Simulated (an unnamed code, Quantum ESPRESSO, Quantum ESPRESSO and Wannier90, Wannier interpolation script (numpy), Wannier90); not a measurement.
# Hf: intrinsic spin Hall effect

Aim: the intrinsic spin Hall conductivity of Hf and its change with filling.

Program: Quantum ESPRESSO and Wannier90. Level of theory: PBEsol, plane waves, spinors with spin–orbit coupling; Wannier interpolation. Results are calculated unless marked as measured.

## Step 1: Starting point

The structure is hexagonal, space group P6_3/mmc (No. 194). The conventional cell has a = 3.197 Å, b = 3.197 Å, c = 5.058 Å, α = 90.00°, β = 90.00°, γ = 120.00°. Hf has 12 Hf at 3.13 to 3.20 Å nearest.

The cell is taken from the Crystallography Open Database. 

## Step 2: SCF on spinors

Without spin–orbit coupling the spin Hall conductivity of a non-magnetic crystal vanishes, so the run uses two-component states. It also sets the energy scale for the windows of the Wannier step.

File scf.in:

```
&control
  calculation = 'scf', prefix = 'w', outdir = './tmp', pseudo_dir = './pseudo'
/
&system
  ibrav = 0, nat = 2, ntyp = 1
  ecutwfc = 49
  occupations = 'smearing', smearing = 'fd', degauss = 0.003675
  nbnd = 55
  noncolin = .true., lspinorb = .true.
/
&electrons
  conv_thr = 1e-09, mixing_beta = 0.4, mixing_mode = 'plain', electron_maxstep = 100
/
CELL_PARAMETERS angstrom
 3.19670000 0.00000000 0.00000000
 -1.59835000 2.76842341 0.00000000
 0.00000000 0.00000000 5.05780000
ATOMIC_SPECIES
 Hf 1.0 Hf.upf
ATOMIC_POSITIONS crystal
 Hf 0.33333333 0.66666667 0.25000000
 Hf 0.66666667 0.33333333 0.75000000
K_POINTS automatic
 8 8 4 0 0 0
```

Launch:

```bash
OMP_NUM_THREADS=1 mpirun -n 2 pw.x -nk 2 -in scf.in > scf.out
```

What it wrote:

```text
[excerpt: banner, timings and solver notes left out]
Program PWSCF v.7.5 starts
     bravais-lattice index     =            0
     lattice parameter (alat)  =       6.0409  a.u.
     unit-cell volume          =     302.0596 (a.u.)^3
     number of atoms/cell      =            2
     number of atomic types    =            1
     number of electrons       =        24.00
     number of Kohn-Sham states=           55
     kinetic-energy cutoff     =      49.0000  Ry
     charge density cutoff     =     196.0000  Ry
     scf convergence threshold =      1.0E-09
     mixing beta               =       0.4000
     number of iterations used =            8  plain     mixing
     Exchange-correlation= PBESOL
                           (   1   4  10   8   0   0   0)
     Non magnetic calculation with spin-orbit
     celldm(1)=   6.040888  celldm(2)=   0.000000  celldm(3)=   0.000000
     celldm(4)=   0.000000  celldm(5)=   0.000000  celldm(6)=   0.000000
     crystal axes: (cart. coord. in units of alat)
               a(1) = (   1.000000   0.000000   0.000000 )
               a(2) = (  -0.500000   0.866025   0.000000 )
               a(3) = (   0.000000   0.000000   1.582194 )
     reciprocal axes: (cart. coord. in units 2 pi/alat)
               b(1) = (  1.000000  0.577350 -0.000000 )
               b(2) = (  0.000000  1.154701  0.000000 )
               b(3) = (  0.000000 -0.000000  0.632034 )
     PseudoPot. # 1 for Hf read from file:
     ./pseudo/Hf.upf
     Pseudo is Norm-conserving + core correction, Zval = 12.0
     Generated using ONCVPSP code by D. R. Hamann
     atomic species   valence    mass     pseudopotential
     Hf               12.00     1.00000     Hf( 1.00)
     24 Sym. Ops., with inversion, found (12 have fractional translation)
   Cartesian axes
     site n.     atom                  positions (alat units)
         1        Hf     tau(   1) = (  -0.0000000   0.5773503   0.3955485  )
         2        Hf     tau(   2) = (   0.5000000   0.2886751   1.1866456  )
     number of k points=    30  Fermi-Dirac smearing, width (Ry)=  0.0037
                       cart. coord. in units 2pi/alat
        k(    1) = (   0.0000000   0.0000000   0.0000000), wk =   0.0039062
        k(    2) = (   0.0000000   0.0000000   0.1580084), wk =   0.0078125
        k(    3) = (   0.0000000   0.0000000  -0.3160168), wk =   0.0039062
        k(    4) = (   0.0000000   0.1443376   0.0000000), wk =   0.0234375
        k(    5) = (   0.0000000   0.1443376   0.1580084), wk =   0.0468750
        k(    6) = (   0.0000000   0.1443376  -0.3160168), wk =   0.0234375
        k(    7) = (   0.0000000   0.2886751   0.0000000), wk =   0.0234375
[... cut ...]
   -14.0291 -14.0291 -13.9707 -13.9707 -13.9099 -13.9099 -13.7465 -13.7465
    12.1430  12.1430  12.3221  12.3221  12.7466  12.7466  13.0493  13.0493
    14.7428  14.7428  14.9623  14.9623  16.4110  16.4110  19.4435  19.4435
    19.8649  19.8649  20.2230  20.2230  20.5042  20.5042  20.7770  20.7770
    22.3428  22.3428  25.4469  25.4469  26.9552  26.9552  27.6771  27.6771
    27.7619  27.7619  28.5441  28.5441  29.5591  29.5591  34.6784
          k = 0.2500 0.5774 0.1580 (  1754 PWs)   bands (ev):
   -47.1884 -47.1884 -47.1814 -47.1814 -21.6087 -21.6087 -21.5882 -21.5882
   -14.1193 -14.1193 -13.9842 -13.9842 -13.8500 -13.8500 -13.6930 -13.6930
    11.9530  11.9530  12.6961  12.6961  12.8942  12.8942  13.0911  13.0911
    14.4614  14.4614  14.6784  14.6784  16.4187  16.4187  18.5915  18.5915
    19.5627  19.5627  20.1981  20.1981  21.0435  21.0435  21.1964  21.1964
    23.7756  23.7756  24.9014  24.9014  25.4280  25.4280  27.4178  27.4178
    28.8782  28.8782  29.1990  29.1990  30.5130  30.5130  34.0603
          k = 0.2500 0.5774-0.3160 (  1758 PWs)   bands (ev):
   -47.1849 -47.1849 -47.1849 -47.1849 -21.6012 -21.6012 -21.5980 -21.5980
   -14.1752 -14.1752 -13.9927 -13.9927 -13.8258 -13.8258 -13.6428 -13.6428
    12.1137  12.1137  12.2360  12.2360  13.3804  13.3804  13.5843  13.5843
    14.0654  14.0654  14.3130  14.3130  16.8345  16.8345  17.1115  17.1115
    19.7369  19.7369  19.7447  19.7447  22.4075  22.4075  22.4981  22.4981
    23.6417  23.6417  23.7021  23.7021  25.9232  25.9232  26.1542  26.1542
    29.6820  29.6820  29.7810  29.7810  32.0078  32.0085  32.0089
     the Fermi energy is    14.4540 ev
!    total energy              =    -226.01215578 Ry
     estimated scf accuracy    <          4.0E-10 Ry
     smearing contrib. (-TS)   =      -0.00075162 Ry
     internal energy E=F+TS    =    -226.01140416 Ry
     The total energy is F=E-TS. E is the sum of the following terms:
     one-electron contribution =     -41.52169229 Ry
     hartree contribution      =      28.40843697 Ry
     xc contribution           =     -56.72878242 Ry
     ewald contribution        =    -156.16936642 Ry
     convergence has been achieved in   8 iterations
     XML data file, charge density, pseudopotentials, collected wavefunctions
     Called by init_run:
     Called by electrons:
     Called by c_bands:
     Called by *egterg:
     Called by h_psi:
                                        0.00s GPU  (     593 calls)
     General routines
     Parallel routines
=------------------------------------------------------------------------------=
   JOB DONE.
=------------------------------------------------------------------------------=
=------------------------------------------------------------------------------=
   JOB DONE.
=------------------------------------------------------------------------------=
```

Wall time 45 s (2 MPI ranks of Arm Neoverse V2, shared host); 89 s of CPU time.

This step gave:

```yaml
fermi_energy: 14.45 eV
```

The run, held to time reversal, converged; its Fermi energy lies at 14.45 eV on this program's zero.

## Step 3: States along a path

A path that lies mostly off the mesh serves as the test of the interpolation.

File bands.in:

```
&control
  calculation = 'bands', prefix = 'w', outdir = './tmp', pseudo_dir = './pseudo', verbosity = 'low'
/
&system
  ibrav = 0, nat = 2, ntyp = 1
  ecutwfc = 49
  occupations = 'smearing', smearing = 'fd', degauss = 0.003675
  nbnd = 55
  noncolin = .true., lspinorb = .true.
/
&electrons
  conv_thr = 1e-09, mixing_beta = 0.4, mixing_mode = 'plain', electron_maxstep = 100, diago_full_acc = .true.
/
CELL_PARAMETERS angstrom
 3.19670000 0.00000000 0.00000000
 -1.59835000 2.76842341 0.00000000
 0.00000000 0.00000000 5.05780000
ATOMIC_SPECIES
 Hf 1.0 Hf.upf
ATOMIC_POSITIONS crystal
 Hf 0.33333333 0.66666667 0.25000000
 Hf 0.66666667 0.33333333 0.75000000
K_POINTS crystal_b
6
 0.00000000 0.00000000 0.00000000 10
 0.50000000 0.00000000 0.00000000 10
 0.33333333 0.33333333 0.00000000 10
 0.00000000 0.00000000 0.00000000 10
 0.00000000 0.00000000 0.50000000 10
 0.50000000 0.00000000 0.50000000 10
```

Launch:

```bash
OMP_NUM_THREADS=1 mpirun -n 2 pw.x -nk 2 -in bands.in > bands.out
```

What it wrote:

```text
[excerpt: banner, timings and solver notes left out]
[banner, memory and clock lines left out]
     bravais-lattice index     =            0
     lattice parameter (alat)  =       6.0409  a.u.
     unit-cell volume          =     302.0596 (a.u.)^3
     number of atoms/cell      =            2
     number of atomic types    =            1
     number of electrons       =        24.00
     number of Kohn-Sham states=           55
     kinetic-energy cutoff     =      49.0000  Ry
     charge density cutoff     =     196.0000  Ry
     Exchange-correlation= PBESOL
[...]
-47.1889 -47.1889 -47.1889 -47.1889 -21.5883 -21.5883 -21.5883 -21.5883
   -14.1125 -14.1125 -14.1125 -14.1125 -13.6476 -13.6476 -13.6476 -13.6476
    11.0416  11.0416  11.0416  11.0416  13.4620  13.4620  13.4620  13.4620
    15.5558  15.5558  15.5558  15.5558  17.1267  17.1267  17.1267  17.1267
    20.4623  20.4623  20.4623  20.4623  20.7621  20.7621  20.7621  20.7621
    23.2136  23.2136  23.2136  23.2136  27.8982  27.8982  27.8982  27.8982
    28.5707  28.5707  28.5707  28.5707  31.2049  31.2049  31.2049
     XML data file, pseudopotentials, collected wavefunctions
                                        0.00s GPU  (    1351 calls)
                                        0.00s GPU  (    1351 calls)
```

Run time: 70 s. Hardware: 2 MPI ranks.

## Step 4: Non-self-consistent run

This interface needs every point of a uniform mesh, without symmetry, and many empty states for the outer window.

File nscf.in:

```
&control
  calculation = 'nscf', prefix = 'w', outdir = './tmp', pseudo_dir = './pseudo', verbosity = 'low'
/
&system
  ibrav = 0, nat = 2, ntyp = 1
  ecutwfc = 49
  occupations = 'smearing', smearing = 'fd', degauss = 0.003675
  nbnd = 90
  noncolin = .true., lspinorb = .true.
  nosym = .true., noinv = .true.
/
&electrons
  conv_thr = 1e-09, mixing_beta = 0.4, mixing_mode = 'plain', electron_maxstep = 100, diago_full_acc = .true.
/
CELL_PARAMETERS angstrom
 3.19670000 0.00000000 0.00000000
 -1.59835000 2.76842341 0.00000000
 0.00000000 0.00000000 5.05780000
ATOMIC_SPECIES
 Hf 1.0 Hf.upf
ATOMIC_POSITIONS crystal
 Hf 0.33333333 0.66666667 0.25000000
 Hf 0.66666667 0.33333333 0.75000000
K_POINTS crystal
75
 0.0000000000 0.0000000000 0.0000000000 0.01333333
 0.0000000000 0.0000000000 0.3333333333 0.01333333
 0.0000000000 0.0000000000 0.6666666667 0.01333333
 ... (the rest of the uniform mesh)
```

Launch:

```bash
OMP_NUM_THREADS=1 mpirun -n 2 pw.x -nk 2 -in nscf.in > nscf.out
```

What it wrote:

```text
[excerpt: banner, timings and solver notes left out]
[banner, memory and clock lines left out]
     bravais-lattice index     =            0
     lattice parameter (alat)  =       6.0409  a.u.
     unit-cell volume          =     302.0596 (a.u.)^3
     number of atoms/cell      =            2
     number of atomic types    =            1
     number of electrons       =        24.00
     number of Kohn-Sham states=           90
     kinetic-energy cutoff     =      49.0000  Ry
     charge density cutoff     =     196.0000  Ry
[...]
34.5863  34.5863  34.7777  34.7777  36.9858  36.9858  37.6589  37.6589
    38.3680  38.3680  38.7894  38.7894  40.6853  40.6853  41.4761  41.4761
    42.1855  42.1855  43.9394  43.9394  44.1040  44.1040  44.9490  44.9490
    45.8628  45.8628  47.4838  47.4838  49.5587  49.5587  49.7252  49.7252
    51.1723  51.1723
     the Fermi energy is    14.3889 ev
     (compare with:    14.4540 eV, computed in scf)
     XML data file, pseudopotentials, collected wavefunctions
                                        0.00s GPU  (    1944 calls)
                                        0.00s GPU  (    1944 calls)
```

Run time: 3.5 min. Hardware: 2 MPI ranks.

## Step 5: The interface to Wannier90

Overlaps between neighbouring points give spreads and the position operator; the spin matrices serve the spin current.

File pw2wan.in:

```
&inputpp
  outdir = './tmp', prefix = 'w', seedname = 'w'
  write_mmn = .true., write_amn = .true., write_spn = .true., spn_formatted = .true.
/
```

Launch:

```bash
OMP_NUM_THREADS=1 mpirun -n 2 pw2wannier90.x -in pw2wan.in > pw2wannier90.out
```

What it wrote:

```text
[excerpt: banner, timings and solver notes left out]
[banner, memory and clock lines left out]
     Reading nscf_save data
     ./tmp/w.save/
     IMPORTANT: XC functional enforced from input :
     Exchange-correlation= PBESOL
                           (   1   4  10   8   0   0   0)
     Any further DFT definition will be discarded
     Please, verify this is what you really want
     Reading collected, re-writing distributed wavefunctions
      Spin CASE ( non-collinear )
  Wannier mode is: standalone
  -----------------
  *** Reading nnkp
  -----------------
[...]
-0.000005    0.577353    0.395549  1  1  1    1.000000
[... cut ...]
  *** Compute  A projections
  Number of local k points =       75
  AMN calculated
  ---------------
  *** Compute  M
  ---------------
  Number of local k points =       75
  MMN calculated
  ------------------
  *** Compute  Spin
  ------------------
  Number of local k points =       75
  SPIN calculated
  *** Orbital terms are not computed
  *** SHC terms are not computed
  ----------------
  *** Write bands
  ----------------
  *** Plot info is not printed
  *** Parity info is not printed
  ------------
  *** Stop pp
  ------------
     Internal routines:
     Internal routines:
```

Run time: 36 s. Hardware: 2 MPI ranks.

## Step 6: Wannier90

The subspace is chosen for smoothness across the zone with the frozen states kept; with no localisation steps the functions are the projections of the trial orbitals on that subspace.

File w.win:

```
num_wann = 36
num_bands = 74
exclude_bands = 1-16
dis_win_max = 49.23
dis_froz_max = 17.45
dis_num_iter = 100
dis_conv_tol = 1e-7
dis_mix_ratio = 0.8
num_iter = 0
conv_tol = 1e-6
conv_window = 4
num_print_cycles = 50
guiding_centres = true
spinors = true
spn_formatted = true
write_u_matrices = true
begin projections
f=0.333333,0.666667,0.250000:s;p;d
f=0.666667,0.333333,0.750000:s;p;d
end projections
begin unit_cell_cart
ang
 3.19670000 0.00000000 0.00000000
 -1.59835000 2.76842341 0.00000000
 0.00000000 0.00000000 5.05780000
end unit_cell_cart
begin atoms_frac
Hf 0.33333333 0.66666667 0.25000000
Hf 0.66666667 0.33333333 0.75000000
end atoms_frac
mp_grid = 5 5 3
begin kpoints
 0.0000000000 0.0000000000 0.0000000000
 0.0000000000 0.0000000000 0.3333333333
 0.0000000000 0.0000000000 0.6666666667
 ... (the rest of the uniform mesh)
end kpoints
```

Launch:

```bash
OMP_NUM_THREADS=1 mpirun -n 2 wannier90.x w > wannier90.out
```

What it wrote:

```text
[excerpt: banners, tables of k-points and intermediate centres left out]
                                    SYSTEM
                                    ------
                              Lattice Vectors (Ang)
                    a_1     3.196700   0.000000   0.000000
                    a_2    -1.598350   2.768423   0.000000
                    a_3     0.000000   0.000000   5.057800
                   Unit Cell Volume:      44.76062  (Ang^3)
                        Reciprocal-Space Vectors (Ang^-1)
                    b_1     1.965522   1.134795  -0.000000
                    b_2     0.000000   2.269590   0.000000
                    b_3     0.000000  -0.000000   1.242276
 *----------------------------------------------------------------------------*
 |   Site       Fractional Coordinate          Cartesian Coordinate (Ang)     |
 +----------------------------------------------------------------------------+
 | hf   1   0.33333   0.66667   0.25000   |   -0.00000   1.84562   1.26445    |
 | hf   2   0.66667   0.33333   0.75000   |    1.59835   0.92281   3.79335    |
 *----------------------------------------------------------------------------*
                                ------------
                                K-POINT GRID
[... cut ...]
  WF centre and spread   18  (  0.000008,  1.838089,  1.264450 )     1.34490460
  WF centre and spread   19  (  1.598332,  0.922818,  3.793350 )     2.32205297
  WF centre and spread   20  (  1.598332,  0.922818,  3.793350 )     2.32205297
  WF centre and spread   21  (  1.598359,  0.922803,  3.793350 )     2.69374432
  WF centre and spread   22  (  1.598359,  0.922803,  3.793350 )     2.69374432
  WF centre and spread   23  (  1.598379,  0.895226,  3.793350 )     2.59969228
  WF centre and spread   24  (  1.598379,  0.895226,  3.793350 )     2.59969228
  WF centre and spread   25  (  1.598358,  0.952654,  3.793350 )     2.59981761
  WF centre and spread   26  (  1.598358,  0.952654,  3.793350 )     2.59981761
  WF centre and spread   27  (  1.598349,  0.922809,  3.793350 )     1.31234189
  WF centre and spread   28  (  1.598349,  0.922809,  3.793350 )     1.31234189
  WF centre and spread   29  (  1.598341,  0.866344,  3.793350 )     1.35741517
  WF centre and spread   30  (  1.598341,  0.866344,  3.793350 )     1.35741517
  WF centre and spread   31  (  1.598350,  0.980509,  3.793350 )     1.35742426
  WF centre and spread   32  (  1.598350,  0.980509,  3.793350 )     1.35742426
  WF centre and spread   33  (  1.598342,  0.915266,  3.793350 )     1.34490653
  WF centre and spread   34  (  1.598342,  0.915266,  3.793350 )     1.34490653
  WF centre and spread   35  (  1.598342,  0.930334,  3.793350 )     1.34490460
  WF centre and spread   36  (  1.598342,  0.930334,  3.793350 )     1.34490460
  Sum of centres and spreads ( 28.770300, 49.831621, 91.040400 )    67.72919862
         Spreads (Ang^2)       Omega I      =    40.001797283
        ================       Omega D      =     0.033069711
                               Omega OD     =    27.694331667
    Final Spread (Ang^2)       Omega Total  =    67.729198660
 Writing checkpoint file w.chk... done
 *---------------------------------------------------------------------------*
 |                               PLOTTING                                    |
 *---------------------------------------------------------------------------*
 *===========================================================================*
 *===========================================================================*
 All done: wannier90 exiting
```

Hardware: 2 MPI ranks.

Wannier90's subspace iteration was stopped at its cap, which is common practice; the check of the interpolation is the first test of the model.

This step gave:

```
gauge-invariant spread : 40.00 Å²
diagonal spread        : 0.03307 Å²
off-diagonal spread    : 27.69 Å²
total spread           : 67.73 Å²
```

[end of part 1 of 3]

[Logs and program files are shortened in this print: banners, set-up blocks, solver, clock and traceback lines can be left out without a mark of their own.]

[Logs are printed without paths, hosts, clocks, repeated set-up lines and the standing remarks that a program may print on its own settings, such as how far it seeks lower states.]

[Hosts, paths, dates, database ids (printed as entryN), source tags and the programs' standing remarks are cut or masked in the printed files.]

[Where a cell is said to come from a database of computed structures, the database is the Materials Project.]

[Lattice constants of own cells that a recipe calls measured were typed without a cited source.]
